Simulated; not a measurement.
**Polarisability and absorbance of two-dimensional GeS (model structure)**

Wanted: the polarisability per area and the absorbance of a GeS (model structure) sheet. The cell was made here by substitution or stacking, whether or not such a phase is known.

Calculated with an electronic-structure code; DFT, PBE, plane-wave PAW, default files, scalar-relativistic, independent-particle optical response without local fields.

### Step 1. Starting point

The cell holds 4 atoms: 2 Ge and 2 S. Cell: a = 4.134 Å, b = 3.605 Å, c = 29.054 Å, α = 90.0°, β = 90.0°, γ = 90.0°. All Se replaced by S in a single layer of GeSe. Vacuum lies along c. The height across the vacuum is the one that the program set for its solve, not the one typed.

### Step 2. Relaxation

Spectra hang on bond lengths, so the cell is first brought to its minimum.

This step: DFT, PBE, plane-wave PAW, default files, scalar-relativistic, relaxation.

input.yaml

```yaml
crystal:
  lattice:
    - [4.133625, 0.0, 0.0]
    - [0.0, 3.605125, 0.0]
    - [0.0, 0.0, 18.78382]
  atoms:
    - { symbol: Ge, position: [0.891, 0.0, 0.56993333] }
    - { symbol: Ge, position: [0.391, 0.5, 0.43006667] }
    - { symbol: S, position: [0.0, 0.0, 0.44470388] }
    - { symbol: S, position: [0.5, 0.5, 0.55529612] }
  periodic: [true, true, false]
kpoints:
  mp_grid: { grid: [7, 7, 1] }
scf:
  occupations: { method: fermi_dirac, width: 0.05 }
hamiltonian:
  xc: pbe
  pseudopotentials: { kind: paw }
output:
  forces: true
  stress: true
relax:
  f_tol: 0.02
  max_steps: 50
  cell: {}
```

On the command line:

```sh
dft run input.yaml --threads 4 --pin off --max-ram 8192MiB --backend cpu --events-out ev --progress --plain --runs-dir out
```

Numbers of over 12 decimals in the logs are rounded to 6 here.

The program printed:

```text
Warning: crystal.periodic: the lattice vector that does not repeat stood 0.000° off the slab's normal, 18.784 Å along it as the deck builds it. The run solves the slab on a vector along the normal, 29.054 Å long, with every atom where it was (on the deck's vector they left 16.16 Å outside them, and the widest stretch free of ions among them is 2.08 Å). A fractional position that the run reports is one of the run's ce [...]
crystal.periodic: the lattice vector that does not repeat stood 0.000° off the slab's normal, 18.784 Å along it as the deck builds it. The run solves the slab on a vector along the normal, 29.054 Å long, with every atom where it was (on the deck's vector they left 16.16 Å outside them, and the widest stretch free of ions among them is 2.08 Å). A fractional position that the run reports is one of the run's cell, which [...]
Engine: dft, aarch64-unknown-linux-gnu
Pseudopotentials: kind: paw
Pseudopotential: Ge, paw, valence charge 14, recommended cutoff 420 eV (normal), Ge.paw
Pseudopotential: S, paw, valence charge 6, recommended cutoff 420 eV (normal), S.paw
Functional definition: PBE
  parameter kappa = 0.804
  parameter beta = 0.066725
  exchange = pbe_x(kappa = kappa, mu = beta*pi^2/3)
  correlation = pbe_c(beta = beta)
Crystal: 4 atoms, lattice volume = 432.976 Å³
Basis set: ecut = 420 eV, 8349 PW (Γ), exchange–correlation on 60×50×400 points (8 copies of the dense FFT grid, shifted against one another)
Bands: 24, of which v1, the nominal top of the filled ones, is band 20 counted from 1 (19 counted from 0)
Symmetry: 4 space group operations
Space group: Pmn21 (ITA 31), of the structure as read, at distance tolerance 7.6e-5 Å
k-points: 16 of 49 (time reversal used)
Non-local potential: Ge, projectors of the file, l = 0: 2, l = 1: 2, l = 2: 3, l = 3: 1
Non-local potential: S, projectors of the file, l = 0: 2, l = 1: 2, l = 2: 2
PAW form: soft (Blöchl's): semilocal exchange-correlation on the pseudo side does not see the compensation charge
PAW one-centre angular grid: Ge, 590 points (default); XC on 64 Gauss nodes
PAW one-centre angular grid: S, 110 points (default); XC on 64 Gauss nodes
Initial density: superposition of atomic densities (neutral atoms: chi_scale 0, normalization atom), corrected by the library's trained network
Initial wavefunctions: pseudopotential atomic-orbital guess
Functional: x = pbe(κ = 0.804, μ = 0.219515), c = pbe(β = 0.066725)
SCF iter   1: F=—  HF=-10394.932917 eV  |F-HF|=—  |Δ(HF+E_count)|=         —  Δρ=1.02e-3  dr2=1.02e-2  ethr=1.77e-3  ⟨swp⟩=9.6  Hψ=2290  notcnv=0
preconditioner: auto → Resta (q_TF=auto, 1.834 Å⁻¹)  ε∞=1.8  [insulator: Δε(μ)=1.359 eV  Ē_g=8.888 eV  σ=0.050 eV  W_gap=1.00  n_scr=44 (ndim 8)  ℏωp=8.0 eV  f_vac=0.770  D(μ)=0.00/eV (n_scr^D=0)  ε∞_Penn≈1.8  vacuum switching on, ρ_ref=5.7e-3 e/Å³]
SCF iter   2: F=—  HF=-10394.930266 eV  |F-HF|=—  |Δ(HF+E_count)|=   2.65e-3  Δρ=4.56e-4  dr2=1.43e-3  ethr=2.55e-5  ⟨swp⟩=3.9  Hψ=1080  notcnv=0
SCF iter   3: F=—  HF=-10394.930608 eV  |F-HF|=—  |Δ(HF+E_count)|=   3.42e-4  Δρ=1.31e-4  dr2=1.77e-4  ethr=3.58e-6  ⟨swp⟩=3.1  Hψ=806  notcnv=0
SCF iter   4: F=—  HF=-10394.930653 eV  |F-HF|=—  |Δ(HF+E_count)|=   4.49e-5  Δρ=4.85e-5  dr2=1.63e-5  ethr=4.43e-7  ⟨swp⟩=2.6  Hψ=734  notcnv=0
SCF iter   5: F=—  HF=-10394.930617 eV  |F-HF|=—  |Δ(HF+E_count)|=   3.55e-5  Δρ=1.85e-5  dr2=1.29e-6  ethr=4.07e-8  ⟨swp⟩=2.9  Hψ=800  notcnv=0
SCF iter   6: F=—  HF=-10394.930618 eV  |F-HF|=—  |Δ(HF+E_count)|=   3.79e-7  Δρ=5.28e-6  dr2=1.77e-7  ethr=3.24e-9  ⟨swp⟩=3.2  Hψ=872  notcnv=0
SCF iter   7: F=-10394.930618 eV  HF=-10394.930618 eV  |F-HF|=9.94e-9  |Δ(HF+E_count)|=   9.43e-8  Δρ=1.46e-6  dr2=1.62e-8  ethr=2.50e-10  ⟨swp⟩=6.4  Hψ=1702  notcnv=0
SCF 1 converged in 7 iterations: F = -10394.930618 eV  dr2 = 1.62e-8
  greatest PAW one-centre occupation: 0.998 electrons in one spin orbital (limit 2), on the Ge atom at site 0 (counted from 0), in its partial waves of l = 2
relax step   1: F+E_penalty+E_count = -10394.93061780 eV  Δ(F+E_penalty+E_count) = +0.000e0 eV  max|allowed force component| = 1.866e-1 eV/Å  Δτ_max = 0.0000 Å  P = +2.928 N/m  Ω = 432.976 Å³  fix = [c, alpha, beta]  reactions: c +0.000 N/m  (7 SCF iters, dr2 threshold 1.00e-7 eV, accepted)
Crystal: 4 atoms, lattice volume = 455.907 Å³
Basis set: ecut = 420 eV, 8895 PW (Γ), exchange–correlation on 60×50×400 points (8 copies of the dense FFT grid, shifted against one another)
Initial density: handed on by an earlier stage of this run
Initial wavefunctions: those handed on with the density
iter 1 solved again at ethr=1.72e-5 eV; its pass at ethr=3.10e-3 eV (dr2=6.88e-3 eV) is discarded
SCF iter   1: F=—  HF=-10395.016087 eV  |F-HF|=—  |Δ(HF+E_count)|=         —  Δρ=1.16e-3  dr2=7.07e-3  ethr=1.72e-5  ⟨swp⟩=3.4  Hψ=2921  notcnv=0
preconditioner: auto → Resta (q_TF=auto, 1.819 Å⁻¹)  ε∞=1.8  [insulator: Δε(μ)=1.643 eV  Ē_g=8.683 eV  σ=0.050 eV  W_gap=1.00  n_scr=44 (ndim 8)  ℏωp=7.8 eV  f_vac=0.774  D(μ)=0.00/eV (n_scr^D=0)  ε∞_Penn≈1.8  vacuum switching on, ρ_ref=5.5e-3 e/Å³]
SCF iter   2: F=—  HF=-10395.015125 eV  |F-HF|=—  |Δ(HF+E_count)|=   9.62e-4  Δρ=6.07e-4  dr2=1.35e-3  ethr=1.72e-5  ⟨swp⟩=2.0  Hψ=500  notcnv=0
SCF iter   3: F=—  HF=-10395.015185 eV  |F-HF|=—  |Δ(HF+E_count)|=   6.04e-5  Δρ=1.81e-4  dr2=2.54e-4  ethr=3.38e-6  ⟨swp⟩=3.0  Hψ=606  notcnv=0
SCF iter   4: F=—  HF=-10395.015139 eV  |F-HF|=—  |Δ(HF+E_count)|=   4.65e-5  Δρ=4.07e-5  dr2=7.79e-6  ethr=6.36e-7  ⟨swp⟩=2.4  Hψ=578  notcnv=0
SCF iter   5: F=—  HF=-10395.015140 eV  |F-HF|=—  |Δ(HF+E_count)|=   1.58e-6  Δρ=1.51e-5  dr2=1.12e-6  ethr=1.95e-8  ⟨swp⟩=3.2  Hψ=723  notcnv=0
SCF iter   6: F=-10395.015141 eV  HF=-10395.015141 eV  |F-HF|=1.07e-7  |Δ(HF+E_count)|=   6.92e-7  Δρ=3.01e-6  dr2=2.86e-8  ethr=1.00e-9  ⟨swp⟩=6.0  Hψ=1672  notcnv=0
SCF 2 converged in 6 iterations: F = -10395.015141 eV  dr2 = 2.86e-8
relax step   2: F+E_penalty+E_count = -10395.01514107 eV  Δ(F+E_penalty+E_count) = -8.452e-2 eV  max|allowed force component| = 1.074e-1 eV/Å  Δτ_max = 0.0334 Å  P = +0.954 N/m  Ω = 455.907 Å³  energy of the carried Pulay correction = -5.275e-4 eV  fix = [c, alpha, beta]  reactions: c +0.000 N/m  (6 SCF iters, dr2 threshold 4.00e-7 eV, accepted)
Crystal: 4 atoms, lattice volume = 466.435 Å³
Basis set: ecut = 420 eV, 9127 PW (Γ), exchange–correlation on 60×50×400 points (8 copies of the dense FFT grid, shifted against one another)
iter 1 solved again at ethr=6.90e-6 eV; its pass at ethr=3.10e-3 eV (dr2=2.76e-3 eV) is discarded
[...]
SCF iter   5: F=—  HF=-10395.029595 eV  |F-HF|=—  |Δ(HF+E_count)|=   8.48e-7  Δρ=9.78e-6  dr2=5.09e-7  ethr=1.00e-9  ⟨swp⟩=6.9  Hψ=1829  notcnv=0
SCF iter   6: F=-10395.029595 eV  HF=-10395.029595 eV  |F-HF|=4.47e-8  |Δ(HF+E_count)|=   3.33e-7  Δρ=1.71e-6  dr2=1.16e-8  ethr=1.00e-9  ⟨swp⟩=5.0  Hψ=1331  notcnv=0
SCF 3 converged in 6 iterations: F = -10395.029595 eV  dr2 = 1.16e-8
  greatest PAW one-centre occupation: 0.998 electrons in one spin orbital (limit 2), on the Ge atom at site 1 (counted from 0), in its partial waves of l = 2
relax step   3: F+E_penalty+E_count = -10395.02959523 eV  Δ(F+E_penalty+E_count) = -1.445e-2 eV  max|allowed force component| = 3.153e-2 eV/Å  Δτ_max = 0.0246 Å  P = +0.104 N/m  Ω = 466.435 Å³  energy of the carried Pulay correction = -7.607e-4 eV  fix = [c, alpha, beta]  reactions: c +0.000 N/m  (6 SCF iters, dr2 threshold 4.00e-7 eV, accepted)
[...]
relax step   4: F+E_penalty+E_count = -10395.03064671 eV  Δ(F+E_penalty+E_count) = -1.051e-3 eV  max|allowed force component| = 1.197e-2 eV/Å  Δτ_max = 0.0120 Å  P = -0.015 N/m  Ω = 469.364 Å³  energy of the carried Pulay correction = -8.246e-4 eV  fix = [c, alpha, beta]  reactions: c +0.000 N/m  (5 SCF iters, dr2 threshold 8.67e-8 eV, accepted)
[...]
relax step   5: F+E_penalty+E_count = -10395.03181998 eV  Δ(F+E_penalty+E_count) = -1.173e-3 eV  max|allowed force component| = 2.917e-2 eV/Å  Δτ_max = 0.0051 Å  P = -0.036 N/m  Ω = 470.091 Å³  energy of the carried Pulay correction = -8.404e-4 eV  fix = [c, alpha, beta]  reactions: c -0.000 N/m  (5 SCF iters, dr2 threshold 2.76e-8 eV, accepted)
[...]
relax step   6: F+E_penalty+E_count = -10395.03340218 eV  Δ(F+E_penalty+E_count) = -1.582e-3 eV  max|allowed force component| = 1.526e-3 eV/Å  Δτ_max = 0.0177 Å  P = +0.028 N/m  Ω = 472.485 Å³  energy of the carried Pulay correction = -8.923e-4 eV  fix = [c, alpha, beta]  reactions: c +0.000 N/m  (6 SCF iters, dr2 threshold 5.32e-8 eV, accepted)
[...]
relax step   7: F+E_penalty+E_count = -10395.03390549 eV  Δ(F+E_penalty+E_count) = -5.033e-4 eV  max|allowed force component| = 4.417e-3 eV/Å  Δτ_max = 0.0182 Å  P = +0.011 N/m  Ω = 476.141 Å³  energy of the carried Pulay correction = -9.709e-4 eV  fix = [c, alpha, beta]  reactions: c +0.000 N/m  (7 SCF iters, dr2 threshold 8.12e-9 eV, accepted)
[...]
relax step   8: F+E_penalty+E_count = -10395.03625817 eV  Δ(F+E_penalty+E_count) = -2.353e-3 eV  max|allowed force component| = 4.728e-3 eV/Å  Δτ_max = 0.0000 Å  P = +0.045 N/m  Ω = 476.141 Å³  fix = [c, alpha, beta]  reactions: c +0.000 N/m  stress off target by 6.94e-2 N/m on what of the cell is left free  SCF on the basis re-selected at this cell (its energy is not comparable with the rows above)  (8 SCF iters)
[...]
relax step   9: F+E_penalty+E_count = -10395.03644552 eV  Δ(F+E_penalty+E_count) = -1.873e-4 eV  max|allowed force component| = 2.744e-3 eV/Å  Δτ_max = 0.0055 Å  P = +0.020 N/m  Ω = 478.145 Å³  energy of the carried Pulay correction = -4.249e-5 eV  fix = [c, alpha, beta]  reactions: c +0.000 N/m  (6 SCF iters, dr2 threshold 7.54e-9 eV, accepted)
Basis set: ecut = 420 eV, 9375 PW (Γ), exchange–correlation on 64×50×400 points (8 copies of the dense FFT grid, shifted against one another)
iter 1 solved again at ethr=6.82e-7 eV; its pass at ethr=3.10e-3 eV (dr2=2.73e-4 eV) is discarded
SCF iter   1: F=—  HF=-10395.030539 eV  |F-HF|=—  |Δ(HF+E_count)|=         —  Δρ=1.29e-4  dr2=1.68e-6  ethr=6.82e-7  ⟨swp⟩=5.2  Hψ=3632  notcnv=0
preconditioner: auto → Resta (q_TF=auto, 1.804 Å⁻¹)  ε∞=1.8  [insulator: Δε(μ)=1.804 eV  Ē_g=8.600 eV  σ=0.050 eV  W_gap=1.00  n_scr=48 (ndim 8)  ℏωp=7.6 eV  f_vac=0.773  D(μ)=0.00/eV (n_scr^D=0)  ε∞_Penn≈1.8  vacuum switching on, ρ_ref=5.4e-3 e/Å³]
SCF iter   2: F=—  HF=-10395.034231 eV  |F-HF|=—  |Δ(HF+E_count)|=   3.69e-3  Δρ=6.48e-5  dr2=4.26e-7  ethr=4.20e-9  ⟨swp⟩=3.8  Hψ=851  notcnv=0
SCF iter   3: F=—  HF=-10395.036459 eV  |F-HF|=—  |Δ(HF+E_count)|=   2.23e-3  Δρ=3.54e-6  dr2=4.36e-8  ethr=1.06e-9  ⟨swp⟩=4.1  Hψ=860  notcnv=0
SCF iter   4: F=—  HF=-10395.036482 eV  |F-HF|=—  |Δ(HF+E_count)|=   2.25e-5  Δρ=4.91e-7  dr2=1.89e-9  ethr=1.09e-10  ⟨swp⟩=2.8  Hψ=755  notcnv=0
SCF iter   5: F=—  HF=-10395.036483 eV  |F-HF|=—  |Δ(HF+E_count)|=   1.13e-6  Δρ=2.25e-7  dr2=3.80e-10  ethr=4.72e-12  ⟨swp⟩=3.1  Hψ=695  notcnv=0
SCF iter   6: F=—  HF=-10395.036483 eV  |F-HF|=—  |Δ(HF+E_count)|=   1.01e-7  Δρ=6.28e-8  dr2=8.42e-11  ethr=1.00e-12  ⟨swp⟩=2.5  Hψ=594  notcnv=0
SCF iter   7: F=-10395.036483 eV  HF=-10395.036483 eV  |F-HF|=8.80e-10  |Δ(HF+E_count)|=   1.83e-9  Δρ=2.17e-8  dr2=2.12e-12  ethr=1.00e-12  ⟨swp⟩=8.7  Hψ=2216  notcnv=0
SCF 10 converged in 7 iterations: F = -10395.036483 eV  dr2 = 2.12e-12
relax step  10: F+E_penalty+E_count = -10395.03648316 eV  Δ(F+E_penalty+E_count) = -3.765e-5 eV  max|allowed force component| = 2.742e-3 eV/Å  Δτ_max = 0.0000 Å  P = +0.020 N/m  Ω = 478.145 Å³  fix = [c, alpha, beta]  reactions: c +0.000 N/m  stress off target by 2.47e-2 N/m on what of the cell is left free  SCF on the basis re-selected at this cell (its energy is not comparable with the rows above)  (7 SCF iters)
basis re-selected at this cell: Δ(F+E_penalty+E_count) = -3.765e-5 eV, ΔP = -0.000 N/m vs the last step (what re-selecting the basis moved, of the pressure what is left beyond the Pulay correction that the steps carried, after the strain that the cell walked since its last selection, with what the two solves' SCF thresholds leave and, on support functions, any second-order correction that the steps lacked; it is no measure of the basis error at this ecutwfc). The dense FFT grid was sized anew with the basis: this SCF ran on 32×25×200 points, the steps before it on 30×25×200, so part of this shift can come from that change (see relax.cell in the input reference). [rest of the remark cut]
SCF converged after 7 iterations
Free energy (F): -10395.036483 eV
Harris-Foulkes:  -10395.036483 eV  (|F-HF|=8.80e-10)
Internal energy: -10395.036483 eV  (E = F + TS)
E sigma→0 (E₀):  -10395.036483 eV
Fermi energy:    -4.224725 eV
--- Per-component energies (eV) ---
  E_band       = -791.689729
  E_kinetic    = 430.398392
  E_local      = -56019.717385  (includes V_loc(G=0)·N_el)
  E_nonlocal   = 885.670458
  E_hartree    = 27415.311512
  E_xc         = -343.474401
  E_vxc        = -300.937462  (∫ρ·V_xc dr)
  E_paw        = -5230.564667  (= ΣΔE_a)
  E_vpaw       = -617.727579  (= ΣTr[D̂ρ^β])
  E_aug_tail   = 0.000637  (compensation charges beyond the density's cutoff)
  E_ewald      = 22467.338969
  E_smearing   = -0.000000  (= −TS)
  E_closure    = 0.000000  (closes the sum)
  Σ components = -10395.036483   (vs F -10395.036483, Δ=0.00e0)
--- Forces (eV/Å), atoms counted from 1 ---
  atom   1  Ge     0.00253422     0.00000000    -0.00152091
  atom   2  Ge     0.00253422     0.00000000     0.00152091
  atom   3  S     -0.00253450    -0.00000000     0.00274196
  atom   4  S     -0.00253450    -0.00000000    -0.00274196
  max |Σ_I F_I| component: 5.63e-7 eV/Å
--- 2D stress c σ (N/m, compression-positive) ---
        0.024727      -0.000000       0.000000
       -0.000000       0.014928       0.000000
        0.000000       0.000000       0.000000
  P = ½ c Tr σ = 0.0198 N/m
--- Relaxed structure (8 steps of the walk, 8 accepted, 2 SCFs on fresh bases) ---
  F+E_penalty+E_count = -10395.03648316 eV   max|allowed force component| = 2.742e-3 eV/Å   (the final SCF, on the basis selected at the relaxed cell)
  cell:  # Å, volume = 478.1455 Å³
    - [4.519453, -2.372287531054796e-17, 0]
    - [-2.068981362700758e-17, 3.641341, 0]
    - [0, 0, 29.054460]
  atoms:
    - { symbol: Ge, position: [0.876952, 8.941543169755472e-19, 0.367479] }
    - { symbol: Ge, position: [0.376952, 0.500000, 0.279025] }
    - { symbol: S, position: [0.014048, -8.941543169755431e-19, 0.286812] }
    - { symbol: S, position: [0.514048, 0.500000, 0.359692] }
```

Elapsed: 30 s, on 4 threads of Arm Neoverse V2, shared host; peak memory 0.72 GiB; 1.9 min of CPU time.

With the open boundary the program solves in a cell lengthened to 29.1 Å along the normal; volumes below are of that cell.

The steps of the relaxation:

```tsv
step	energy less that of the first step (eV)	largest force component (eV/Å)	volume (Å³)
1	0.0000	0.1866	432.98
2	-0.0845	0.1074	455.91
3	-0.0990	0.0315	466.44
4	-0.1000	0.0120	469.36
5	-0.1012	0.0292	470.09
6	-0.1028	0.0015	472.49
7	-0.1033	0.0044	476.14
8*	-0.1056	0.0047	476.14
9	-0.1058	0.0027	478.15
10*	-0.1059	0.0027	478.15
```

Relaxation steps marked * repeat the geometry before them on a plane-wave basis chosen anew for their cell, so energy and pressure can jump there.

The run keeps the 4 symmetry operations that it works with, so distortions that break them were not tested.

```tsv
cell as run	before	after	change
a (Å)	4.134	4.519	+9.3 %
b (Å)	3.605	3.641	+1.0 %
```

The atoms that moved most (Å, along periodic axes as changes of fractional coordinates times the final cell, across vacuum about the mean position):

```tsv
atom	dx	dy	dz	length
Ge1	-0.063	0.000	-0.029	0.070
Ge2	-0.063	0.000	0.029	0.070
S3	0.063	0.000	-0.020	0.067
S4	0.063	0.000	0.020	0.067
```

Final coordinates:

```cif
data_structure
_symmetry_space_group_name_H-M 'P 1'
_symmetry_Int_Tables_number 1
_cell_length_a 4.5195
_cell_length_b 3.6413
_cell_length_c 29.0545
_cell_angle_alpha 90.000
_cell_angle_beta 90.000
_cell_angle_gamma 90.000
_cell_volume 478.15
loop_
_atom_site_label
_atom_site_type_symbol
_atom_site_fract_x
_atom_site_fract_y
_atom_site_fract_z
_atom_site_occupancy
Ge1 Ge 0.87695 0.00000 0.36748 1
Ge2 Ge 0.37695 0.50000 0.27902 1
S3 S 0.01405 0.00000 0.28681 1
S4 S 0.51405 0.50000 0.35969 1
```

The relaxation ends with a largest force component of 0.0027 eV/Å.

(Continued in part 2 of 2.)

[Logs are printed without paths, hosts, clocks, repeated set-up lines and the standing remarks that a program may print on its own settings, such as how far it seeks lower states.]

[Hosts, paths, dates, database ids (printed as entryN), source tags and the programs' standing remarks are cut or masked in the printed files.]
